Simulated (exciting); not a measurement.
# Electron–core-hole interaction in the La L₃ spectrum of LaF3, part 2 of 2

Wanted: the near-edge spectrum and the bound core excitons at the La L₃ edge of LaF3.

exciting sodium; X-ray absorption, core-level Bethe-Salpeter equation, exchange and statically screened direct term, Tamm-Dancoff, all-electron LAPW+lo LDA.

So far. Step 3 (A richer basis for the empty states): Against the first ground state the total energy moves by -21 meV an atom and the gap by -0.05 eV.

**4. Screening, kernels and BSE for La atom 1**

The absorber has 8 F at 2.54 Å and 6 F at 2.93 Å (cube and octahedron, as in bcc, site symmetry m-3m).

input.xml reads:

```
<input>
  <title>LaF3</title>
  <structure speciespath="." autormt="false" epslat="1.0e-5">
    <crystal>
      <basevect>0.0000000000 5.5399929155 5.5399929155</basevect>
      <basevect>5.5399929155 0.0000000000 5.5399929155</basevect>
      <basevect>5.5399929155 5.5399929155 0.0000000000</basevect>
    </crystal>
    <species speciesfile="La.xml" rmt="2.464">
      <atom coord="0.0000000000 0.0000000000 0.0000000000"/>
    </species>
    <species speciesfile="F.xml" rmt="2.190">
      <atom coord="0.7500000000 0.7500000000 0.7500000000"/>
      <atom coord="0.2500000000 0.2500000000 0.2500000000"/>
      <atom coord="0.5000000000 0.5000000000 0.5000000000"/>
    </species>
  </structure>
  <groundstate do="skip" xctype="LDA_PW" ngridk="4 4 4" rgkmax="7" gmaxvr="14" nempty="8" swidth="0.001" maxscl="100" epsengy="1e-5"/>
  <xs xstype="BSE" ngridk="3 3 3" ngridq="3 3 3" vkloff="0.097 0.273 0.493" rgkmax="7" nempty="36" gqmax="3" lmaxapwwf="5" lmaxemat="3" broad="0.06284" tevout="true">
    <energywindow intv="197.678 199.295" points="439"/>
    <screening screentype="full" nempty="54"/>
    <BSE xas="true" xasspecies="1" xasatom="1" xasedge="L3" bsetype="singlet" nstlxas="1 32"/>
    <qpointset>
      <qpoint>0 0 0</qpoint>
    </qpointset>
    <plan>
      <doonly task="xsgeneigvec"/>
      <doonly task="writepmatxs"/>
      <doonly task="scrgeneigvec"/>
      <doonly task="scrwritepmat"/>
      <doonly task="screen"/>
      <doonly task="scrcoulint"/>
    </plan>
  </xs>
</input>
```

input.xml for the exchange start (cutoff and plan only) reads:

```
  gqmax="2"
  <plan>
    <doonly task="exccoulint"/>
  </plan>
```

input.xml for the last start (plan only) reads:

```
  <plan>
    <doonly task="bse"/>
  </plan>
```

The run is started by

```
> OMP_NUM_THREADS=1 mpirun -n 2 exciting
> OMP_NUM_THREADS=1 mpirun -n 2 exciting
> OMP_NUM_THREADS=2 exciting
```

Numbers of over 12 decimals in the logs are rounded to 6 here.

Output:

```text
| EXCITING SODIUM started for task xsgeneigvec ( 301)                          =
One-shot GS runs for BSE calculations
One-shot GS runs for k+qmt/2 grids
Info(xsgeneigvec): Generating eigenvectors for Q-point      1
Info(xsgeneigvec): Generation of eigenvectors finished
| EXCITING SODIUM started for task writepmatxs ( 320)                          =
Info(writepmatxs): Momentum matrix elements finished
| EXCITING SODIUM started for task scrgeneigvec ( 401)                         =
One-shot GS runs for BSE calculations
One-shot GS runs for k+qmt/2 grids
Info(xsgeneigvec): Generating eigenvectors for Q-point      1
Using screening GS parameters.
Info(xsgeneigvec): Generation of eigenvectors finished
| EXCITING SODIUM started for task scrwritepmat ( 420)                         =
Info(writepmatxs): Momentum matrix elements finished
Info(scrwritepmat): Momentum matrix elements for screening finished
| EXCITING SODIUM started for task screen ( 430)                               =
Info(screenlauncher): Calculating screening for unshifted q-grid.
Info(screenlauncher): Number of q points:       4
Info(screenlauncher): lowest (partially)  unoccupied state:     17
Info(screenlauncher): highest (partially) occupied state  :     16
Info(screenlauncher): number of occupied states considered:   16
Info(screenlauncher): number of unoccupied states considered:   55
Info(screenlauncher): Starting loop over q-points
Info(screenlauncher): Screening for unshifted q-grid finished
Info(screenlauncher): Screening finished
| EXCITING SODIUM started for task scrcoulint ( 440)                           =
Info(scrcoulintlauncher): Setting up screened Coulomb interaction matrix W.
Info(scrcoulintlauncher): Using momentum transfer vectors from list :   1 to  1
Info(scrcoulintlauncher): Calculating screened Coulomb interaction matrix W
Info(scrcoulintlauncher): Momentum transfer list index: iqmt=  1
Info(scrcoulintlauncher): Momentum transfer: vqmtl=   0.000   0.000   0.000
Info(scrcoulintlauncher): Calculating RR block of W
Info(scrcoulint): Inspecting occupations...
Info(setranges_modxs): Number of non-reduced k-points:       27
Info(setranges_modxs): Number of states considered:       53
Info(setranges_modxs): Number of (partially) occupied states:       46
Info(setranges_modxs): Highest (partially) occupied states:       16
Info(setranges_modxs): Number of (partially) unoccupied states:       37
Info(setranges_modxs): Lowest (partially) unoccupied states:       17
Info(scrcoulint): Selecting transitions...
Info(select_transitions): Inspecting transitions in the  band interval:
  lowest occupied state:   7
  highest occupied state:  10
  lowest unoccupied state:  17
  highest unoccupied state:  48
  Opening gap with a scissor of:      0.000/H      0.000/eV
Info(select_transitions): Number of participating transitions:    3456
Info(scrcoulint): Size of file SCCLI will be about     0.092285 GB
Info(scrcoulint): Using q-grid
Info(scrcoulint): Number of reduced q-points:      4
Info(scrcoulint): Number of non-reduced q-points:     27
Info(scrcoulint): Calculating W(G1,G2,qr) fourier coefficients
Info(scrcoulint): Calculating W matrix elements
Info(scrcoulintlauncher): Screened coulomb interaction finished for iqmt=   1
| EXCITING SODIUM started for task exccoulint ( 441)                           =
Info(exccoulintlauncher): Setting up exchange interaction matrix V.
Info(exccoulintlauncher): Using momentum transfer vectors from list :   1 to  1
Info(exccoulintlauncher):Calculating exchange interaction matrix V
Info(exccoulintlauncher): Momentum transfer list index: iqmt=  1
Info(exccoulintlauncher): Momentum transfer: vqmtl=   0.000   0.000   0.000
Info(exccoulintlauncher): Calculating RR block of V
Info(exccoulint): Inspecting occupations...
Info(setranges_modxs): Number of non-reduced k-points:       27
Info(setranges_modxs): Number of states considered:       53
Info(setranges_modxs): Number of (partially) occupied states:       46
Info(setranges_modxs): Highest (partially) occupied states:       16
Info(setranges_modxs): Number of (partially) unoccupied states:       37
Info(setranges_modxs): Lowest (partially) unoccupied states:       17
Info(exccoulint): Selecting transitions...
Info(select_transitions): Inspecting transitions in the  band interval:
  lowest occupied state:   7
  highest occupied state:  10
  lowest unoccupied state:  17
  highest unoccupied state:  48
  Opening gap with a scissor of:      0.000/H      0.000/eV
Info(select_transitions): Number of participating transitions:    3456
Info(exccoulint): Size of file EXCLI will be about     0.092285 GB
Info(exccoulint): Generating plane wave matrix elements for momentum transfer iqmt=   1
  Timing (in seconds)	   :     602.898
Info(exccoulint): Generating V matrix elements
Info(exccoulint): Zeroing Coulomb potential at G+qmt index:  1
Info(exccoulintlauncher): Exchange interaction finished for iqmt=   1
| EXCITING SODIUM started for task bse ( 445)                                  =
Info(bselauncher): Init time:    1.356857
Info(bselauncher): Setting up and diagonalizing BSE Hamiltonian.
Info(bselauncher): Using momentum transfer vectors from list :   1 to  1
Info(bselauncher): Distributing qmt-points over   1 processes.
Info(bselauncher): BSE type: singlet
Info(bselauncher): Momentum transfer list index: iqmt=  1
Info(bselauncher): Momentum transfer: vqmtl=   0.000   0.000   0.000
Info(bse): Inspecting occupations...
Info(setranges_modxs): Number of non-reduced k-points:       27
Info(setranges_modxs): Number of states considered:       53
Info(setranges_modxs): Number of (partially) occupied states:       46
Info(setranges_modxs): Highest (partially) occupied states:       16
Info(setranges_modxs): Number of (partially) unoccupied states:       37
Info(setranges_modxs): Lowest (partially) unoccupied states:       17
Info(select_transitions): Inspecting transitions in the  band interval:
  lowest occupied state:   7
  highest occupied state:  10
  lowest unoccupied state:  17
  highest unoccupied state:  48
  Opening gap with a scissor of:      0.000/H      0.000/eV
Info(select_transitions): Number of participating transitions:    3456
Info(bse): Selecting transitions...
Info(bse):bsegap (eV):  5391.115554
Info(bse): Assembling BSE matrix
  RR/RA blocks of global BSE-Hamiltonian:
  Size of the Hamiltonian:    3456
  Number of k-points:      27
  Distributing matrix to   1 processes
  Local matrix shape   3456 x  3456
Info(bse): max local RAM needed for BSE matrices ~     0.177979 GB
Info(setup_bse_block): Setting up RR part of hamiltonian
Info(setup_bse_block): Singlet spin state
Info(bse): Diagonalizing RR Hamiltonian (TDA)
Info(bse): Invoking Lapack routine ZHEEVR
      3456 eigen solutions found in the interval:
         i1=       1 i2=    3456
Info(bse): Writing excition energies and oscillator strengths to text file.
Info(makespectrum_dist): Making spectrum using formula for coupling with time reversed AR basis.
Info(makespectrum_dist): Using formalism for vanishing momentum transfer.
Info(writederived): Writing quantities derived from the macroscopic dielectric function.
Info(bselauncher): Spectrum finished for iqmt=  1
Info(bselauncher): All done for BSE type singlet
```

Wall time 14 min (2 MPI ranks of Arm Neoverse V1, shared host).

Wall time by task: xsgeneigvec 5.8 s, writepmatxs 11 s, scrgeneigvec 3.9 s, scrwritepmat 3.5 s, screen 31 s, scrcoulint 1.9 min, exccoulint 10 min, bse 35 s.

The La L₃ spectrum of La atom 1 (energy from the Kohn–Sham onset, core level to the lowest empty state found on the meshes used, 5391.10 eV; the ground-state mesh sets it, and the shifted mesh has its lowest transition 0.02 eV above it; Im ε scaled to the maximum of the singlet run; cut below the end of the band set):

```tsv
E (eV)	Im ε
-12.0	0.03
-11.5	0.03
-11.0	0.03
-10.5	0.03
-10.0	0.04
-9.5	0.04
-9.0	0.05
-8.5	0.05
-8.0	0.06
-7.5	0.07
-7.0	0.08
-6.5	0.09
-6.0	0.10
-5.5	0.12
-5.0	0.15
-4.5	0.18
-4.0	0.23
-3.5	0.29
-3.0	0.38
-2.5	0.49
-2.0	0.65
-1.5	0.82
-1.0	0.95
-0.5	1.00
0.0	0.94
0.5	0.81
1.0	0.66
1.5	0.53
2.0	0.43
2.5	0.35
3.0	0.29
3.5	0.24
4.0	0.20
4.5	0.17
5.0	0.15
5.5	0.13
6.0	0.12
6.5	0.11
7.0	0.11
7.5	0.10
8.0	0.10
8.5	0.10
9.0	0.10
9.5	0.10
10.0	0.11
10.5	0.11
11.0	0.13
11.5	0.14
12.0	0.15
12.5	0.16
13.0	0.18
13.5	0.19
14.0	0.20
14.5	0.21
15.0	0.22
15.5	0.23
16.0	0.23
16.5	0.22
17.0	0.21
17.5	0.19
18.0	0.17
18.5	0.16
19.0	0.15
19.5	0.14
20.0	0.14
20.5	0.14
21.0	0.14
21.5	0.14
22.0	0.14
22.5	0.14
23.0	0.14
23.5	0.14
24.0	0.14
24.5	0.13
25.0	0.13
```

Maxima (height): -0.5 eV (1.00) and 15.8 eV (0.23).

The Hamiltonian has 3456 rows. The lowest groups of eigenvalues and the brightest ones, on the scale above (the program counts from the shifted mesh's onset, 0.02 eV higher). Core spinors bring spin-forbidden partners, so dark means forbidden by spin or by symmetry, and the shifted mesh splits states that symmetry would keep together:

```tsv
energy (eV)	states within 10 meV	relative strength
-15.087	4	dark
-15.050	4	dark
-15.033	4	dark
-15.022	8	dark
-15.010	4	dark
-14.981	4	dark
-1.198	8	1.00
-0.627	14	0.058
-0.617	22	0.079
-0.584	20	0.044
-0.142	6	0.83
-0.130	6	0.53
15.691	8	0.044
```

**5. Independent particles**

input.xml: that of step 4 with these lines changed.

```diff
@@ -21,3 +21,3 @@
     <screening screentype="full" nempty="54"/>
-    <BSE xas="true" xasspecies="1" xasatom="1" xasedge="L3" bsetype="singlet" nstlxas="1 32"/>
+    <BSE xas="true" xasspecies="1" xasatom="1" xasedge="L3" bsetype="IP" nstlxas="1 32"/>
     <qpointset>
@@ -26,8 +26,3 @@
     <plan>
-      <doonly task="xsgeneigvec"/>
-      <doonly task="writepmatxs"/>
-      <doonly task="scrgeneigvec"/>
-      <doonly task="scrwritepmat"/>
-      <doonly task="screen"/>
-      <doonly task="scrcoulint"/>
+      <doonly task="bse"/>
     </plan>
```

The run is started by

```
> OMP_NUM_THREADS=2 exciting
```

Output:

```text
| EXCITING SODIUM started for task bse ( 445)                                  =
Info(bselauncher): Init time:    1.361759
Info(bselauncher): Setting up and diagonalizing BSE Hamiltonian.
Info(bselauncher): Using momentum transfer vectors from list :   1 to  1
Info(bselauncher): Distributing qmt-points over   1 processes.
Info(bselauncher): BSE type: IP
Info(bselauncher): Momentum transfer list index: iqmt=  1
Info(bselauncher): Momentum transfer: vqmtl=   0.000   0.000   0.000
Info(bse): Inspecting occupations...
Info(setranges_modxs): Number of non-reduced k-points:       27
[...]
highest unoccupied state:  48
  Opening gap with a scissor of:      0.000/H      0.000/eV
Info(select_transitions): Number of participating transitions:    3456
Info(bse): Selecting transitions...
Info(bse):bsegap (eV):  5391.115554
Info(bse): IP requested, nothing much to do
Info(bse): Writing excition energies and oscillator strengths to text file.
Info(makespectrum_dist): Making spectrum using formula for coupling with time reversed AR basis.
Info(makespectrum_dist): Using formalism for vanishing momentum transfer.
Info(writederived): Writing quantities derived from the macroscopic dielectric function.
Info(bselauncher): Spectrum finished for iqmt=  1
Info(bselauncher): All done for BSE type IP
```

Elapsed: 3 s, on 2 threads.

Maxima (height): 3.4 eV (0.83) and 18.1 eV (0.26). Against the singlet run the r.m.s. difference is 85 %. Moving the earlier curve by +3.9 eV leaves 15 %. The highest maximum lies at 3.4 eV (0.83), against -0.5 eV (1.00).

**6. Exchange alone**

input.xml: that of step 5 with these lines changed.

```diff
@@ -21,3 +21,3 @@
     <screening screentype="full" nempty="54"/>
-    <BSE xas="true" xasspecies="1" xasatom="1" xasedge="L3" bsetype="IP" nstlxas="1 32"/>
+    <BSE xas="true" xasspecies="1" xasatom="1" xasedge="L3" bsetype="RPA" nstlxas="1 32"/>
     <qpointset>
```

The run is started by

```
> OMP_NUM_THREADS=2 exciting
```

Output:

```text
| EXCITING SODIUM started for task bse ( 445)                                  =
Info(bselauncher): Init time:    1.359151
Info(bselauncher): Setting up and diagonalizing BSE Hamiltonian.
Info(bselauncher): Using momentum transfer vectors from list :   1 to  1
Info(bselauncher): Distributing qmt-points over   1 processes.
Info(bselauncher): BSE type: RPA
Info(bselauncher): Momentum transfer list index: iqmt=  1
Info(bselauncher): Momentum transfer: vqmtl=   0.000   0.000   0.000
Info(bse): Inspecting occupations...
Info(setranges_modxs): Number of non-reduced k-points:       27
[...]
Info(setup_bse_block): Setting up RR part of hamiltonian
Info(setup_bse_block): Using RPA approximation
Info(bse): Diagonalizing RR Hamiltonian (TDA)
Info(bse): Invoking Lapack routine ZHEEVR
      3456 eigen solutions found in the interval:
         i1=       1 i2=    3456
Info(bse): Writing excition energies and oscillator strengths to text file.
Info(makespectrum_dist): Making spectrum using formula for coupling with time reversed AR basis.
Info(makespectrum_dist): Using formalism for vanishing momentum transfer.
Info(writederived): Writing quantities derived from the macroscopic dielectric function.
Info(bselauncher): Spectrum finished for iqmt=  1
Info(bselauncher): All done for BSE type RPA
```

Elapsed: 36 s, on 2 threads.

Maxima (height): 3.4 eV (0.83) and 18.1 eV (0.26). The spectrum is that of the independent-particle run within 1 %.

**7. Local-field cutoff**

Changed against the first singlet run: cutoff of the screened term (bohr⁻¹) from 3 to 2.

input.xml: that of step 6 with these lines changed.

```diff
@@ -18,6 +18,6 @@
   <groundstate do="skip" xctype="LDA_PW" ngridk="4 4 4" rgkmax="7" gmaxvr="14" nempty="8" swidth="0.001" maxscl="100" epsengy="1e-5"/>
-  <xs xstype="BSE" ngridk="3 3 3" ngridq="3 3 3" vkloff="0.097 0.273 0.493" rgkmax="7" nempty="36" gqmax="3" lmaxapwwf="5" lmaxemat="3" broad="0.06284" tevout="true">
+  <xs xstype="BSE" ngridk="3 3 3" ngridq="3 3 3" vkloff="0.097 0.273 0.493" rgkmax="7" nempty="36" gqmax="2" lmaxapwwf="5" lmaxemat="3" broad="0.06284" tevout="true">
     <energywindow intv="197.678 199.295" points="439"/>
     <screening screentype="full" nempty="54"/>
-    <BSE xas="true" xasspecies="1" xasatom="1" xasedge="L3" bsetype="RPA" nstlxas="1 32"/>
+    <BSE xas="true" xasspecies="1" xasatom="1" xasedge="L3" bsetype="singlet" nstlxas="1 32"/>
     <qpointset>
@@ -26,3 +26,6 @@
     <plan>
-      <doonly task="bse"/>
+      <doonly task="xsgeneigvec"/>
+      <doonly task="screen"/>
+      <doonly task="scrcoulint"/>
+      <doonly task="exccoulint"/>
     </plan>
```

input.xml for the last start (plan only) reads:

```
  <plan>
    <doonly task="bse"/>
  </plan>
```

The run is started by

```
> OMP_NUM_THREADS=1 mpirun -n 2 exciting
> OMP_NUM_THREADS=2 exciting
```

Output:

```text
| EXCITING SODIUM started for task xsgeneigvec ( 301)                          =
One-shot GS runs for BSE calculations
One-shot GS runs for k+qmt/2 grids
Info(xsgeneigvec): Generating eigenvectors for Q-point      1
Info(xsgeneigvec): Generation of eigenvectors finished
| EXCITING SODIUM started for task screen ( 430)                               =
Info(screenlauncher): Calculating screening for unshifted q-grid.
Info(screenlauncher): Number of q points:       4
Info(screenlauncher): lowest (partially)  unoccupied state:     17
[...]
Info(setup_bse_block): Setting up RR part of hamiltonian
Info(setup_bse_block): Singlet spin state
Info(bse): Diagonalizing RR Hamiltonian (TDA)
Info(bse): Invoking Lapack routine ZHEEVR
      3456 eigen solutions found in the interval:
         i1=       1 i2=    3456
Info(bse): Writing excition energies and oscillator strengths to text file.
Info(makespectrum_dist): Making spectrum using formula for coupling with time reversed AR basis.
Info(makespectrum_dist): Using formalism for vanishing momentum transfer.
Info(writederived): Writing quantities derived from the macroscopic dielectric function.
Info(bselauncher): Spectrum finished for iqmt=  1
Info(bselauncher): All done for BSE type singlet
```

Elapsed: 13 min, on 2 MPI ranks.

Wall time by task: xsgeneigvec 5.8 s, screen 16 s, scrcoulint 58 s, exccoulint 11 min, bse 39 s.

These settings are cheaper. The spectrum differs from the singlet run by 23 % r.m.s. Moving the earlier curve by -0.7 eV leaves 5 %. The highest maximum lies at -1.2 eV (1.05), against -0.5 eV (1.00). The first bright state moves from -1.20 to -1.77 eV. The kernels miss the short-range part of the Coulomb interaction, its components above their cutoff.

```tsv
E (eV)	first run	this run
-12.0	0.03	0.03
-11.0	0.03	0.04
-10.0	0.04	0.04
-9.0	0.05	0.06
-8.0	0.06	0.07
-7.0	0.08	0.10
-6.0	0.10	0.13
-5.0	0.15	0.20
-4.0	0.23	0.32
-3.0	0.38	0.56
-2.0	0.65	0.91
-1.0	0.95	1.05
0.0	0.94	0.79
1.0	0.66	0.49
2.0	0.43	0.32
3.0	0.29	0.23
4.0	0.20	0.16
5.0	0.15	0.13
6.0	0.12	0.11
7.0	0.11	0.10
8.0	0.10	0.09
9.0	0.10	0.09
10.0	0.11	0.10
11.0	0.13	0.12
12.0	0.15	0.14
13.0	0.18	0.17
14.0	0.20	0.19
15.0	0.22	0.21
16.0	0.23	0.21
17.0	0.21	0.18
18.0	0.17	0.15
19.0	0.15	0.13
20.0	0.14	0.13
21.0	0.14	0.13
22.0	0.14	0.13
23.0	0.14	0.13
24.0	0.14	0.13
25.0	0.13	0.12
```

**8. The levels of theory side by side**

```tsv
level	curve passes 0.15 (eV)	highest maximum (eV)	its height
IP	-0.9	3.4	0.83
RPA	-0.9	3.4	0.83
singlet	-4.9	-0.5	1.00
```

```tsv
E (eV)	IP	RPA	singlet
-12.0	0.01	0.01	0.03
-11.0	0.02	0.02	0.03
-10.0	0.02	0.02	0.04
-9.0	0.02	0.02	0.05
-8.0	0.03	0.03	0.06
-7.0	0.03	0.03	0.08
-6.0	0.04	0.04	0.10
-5.0	0.04	0.04	0.15
-4.0	0.06	0.06	0.23
-3.0	0.07	0.07	0.38
-2.0	0.10	0.10	0.65
-1.0	0.15	0.15	0.95
0.0	0.23	0.23	0.94
1.0	0.37	0.37	0.66
2.0	0.61	0.61	0.43
3.0	0.81	0.81	0.29
4.0	0.79	0.79	0.20
5.0	0.59	0.59	0.15
6.0	0.37	0.37	0.12
7.0	0.24	0.24	0.11
8.0	0.18	0.18	0.10
9.0	0.15	0.15	0.10
10.0	0.13	0.13	0.11
11.0	0.13	0.13	0.13
12.0	0.13	0.13	0.15
13.0	0.15	0.15	0.18
14.0	0.16	0.16	0.20
15.0	0.18	0.18	0.22
16.0	0.21	0.21	0.23
17.0	0.24	0.24	0.21
18.0	0.26	0.26	0.17
19.0	0.25	0.25	0.15
20.0	0.21	0.21	0.14
21.0	0.19	0.19	0.14
22.0	0.18	0.18	0.14
23.0	0.18	0.18	0.14
24.0	0.19	0.19	0.14
25.0	0.20	0.20	0.13
```

**9. Outcome**

| Property | Result |
| --- | --- |
| absorber and edge | La L₃, atom 1 |
| surroundings | 8 F at 2.54 Å and 6 F at 2.93 Å (cube and octahedron, as in bcc, site symmetry m-3m) |
| first bright state | -1.20 eV from the Kohn–Sham onset, on this mesh |
| highest maximum | -0.5 eV |
| cost of the BSE run | 14 min on 2 MPI ranks of Arm Neoverse V1, shared host; the last task ran on as many threads |

In words: Is a core exciton bound? Yes on this mesh: the first bright state (over 5 % of the brightest) lies at -1.20 eV from the Kohn–Sham onset; weaker or dark states reach down to -15.09 eV. Exchange alone changes the independent-particle spectrum by 0.0 % r.m.s. Binding energies aren't converged on 27 k points, and fine structure above the first lines is partly noise of the mesh. Exchange and the short-range direct term aren't converged in the kernel cutoff. The zero comes from the unshifted 4×4×4 ground-state mesh; it is exact only where the band minimum lies on that mesh. The conduction states carry no spin here, so the exchange coupling to the spinor core hole is only partly held. This core level is treated alone, with no coupling to its spin–orbit partner. The Kohn–Sham onset, 5391 eV, is no photon energy (tabulated edge of the element: 5483 eV): the scale needs a rigid shift. No quasiparticle correction widens the gap or stretches the bands. Vibrations and energy-dependent lifetimes are left out. The structure is a Materials Project entry, computed there, and may be a hypothetical form.

[Banner, clock and machine lines of the logs are left out without a mark of their own.]

[Logs are printed without paths, hosts, clocks, repeated set-up lines and the standing remarks that a program may print on its own settings, such as how far it seeks lower states.]

[Hosts, paths, dates, database ids (printed as entryN), source tags and the programs' standing remarks are cut or masked in the printed files.]
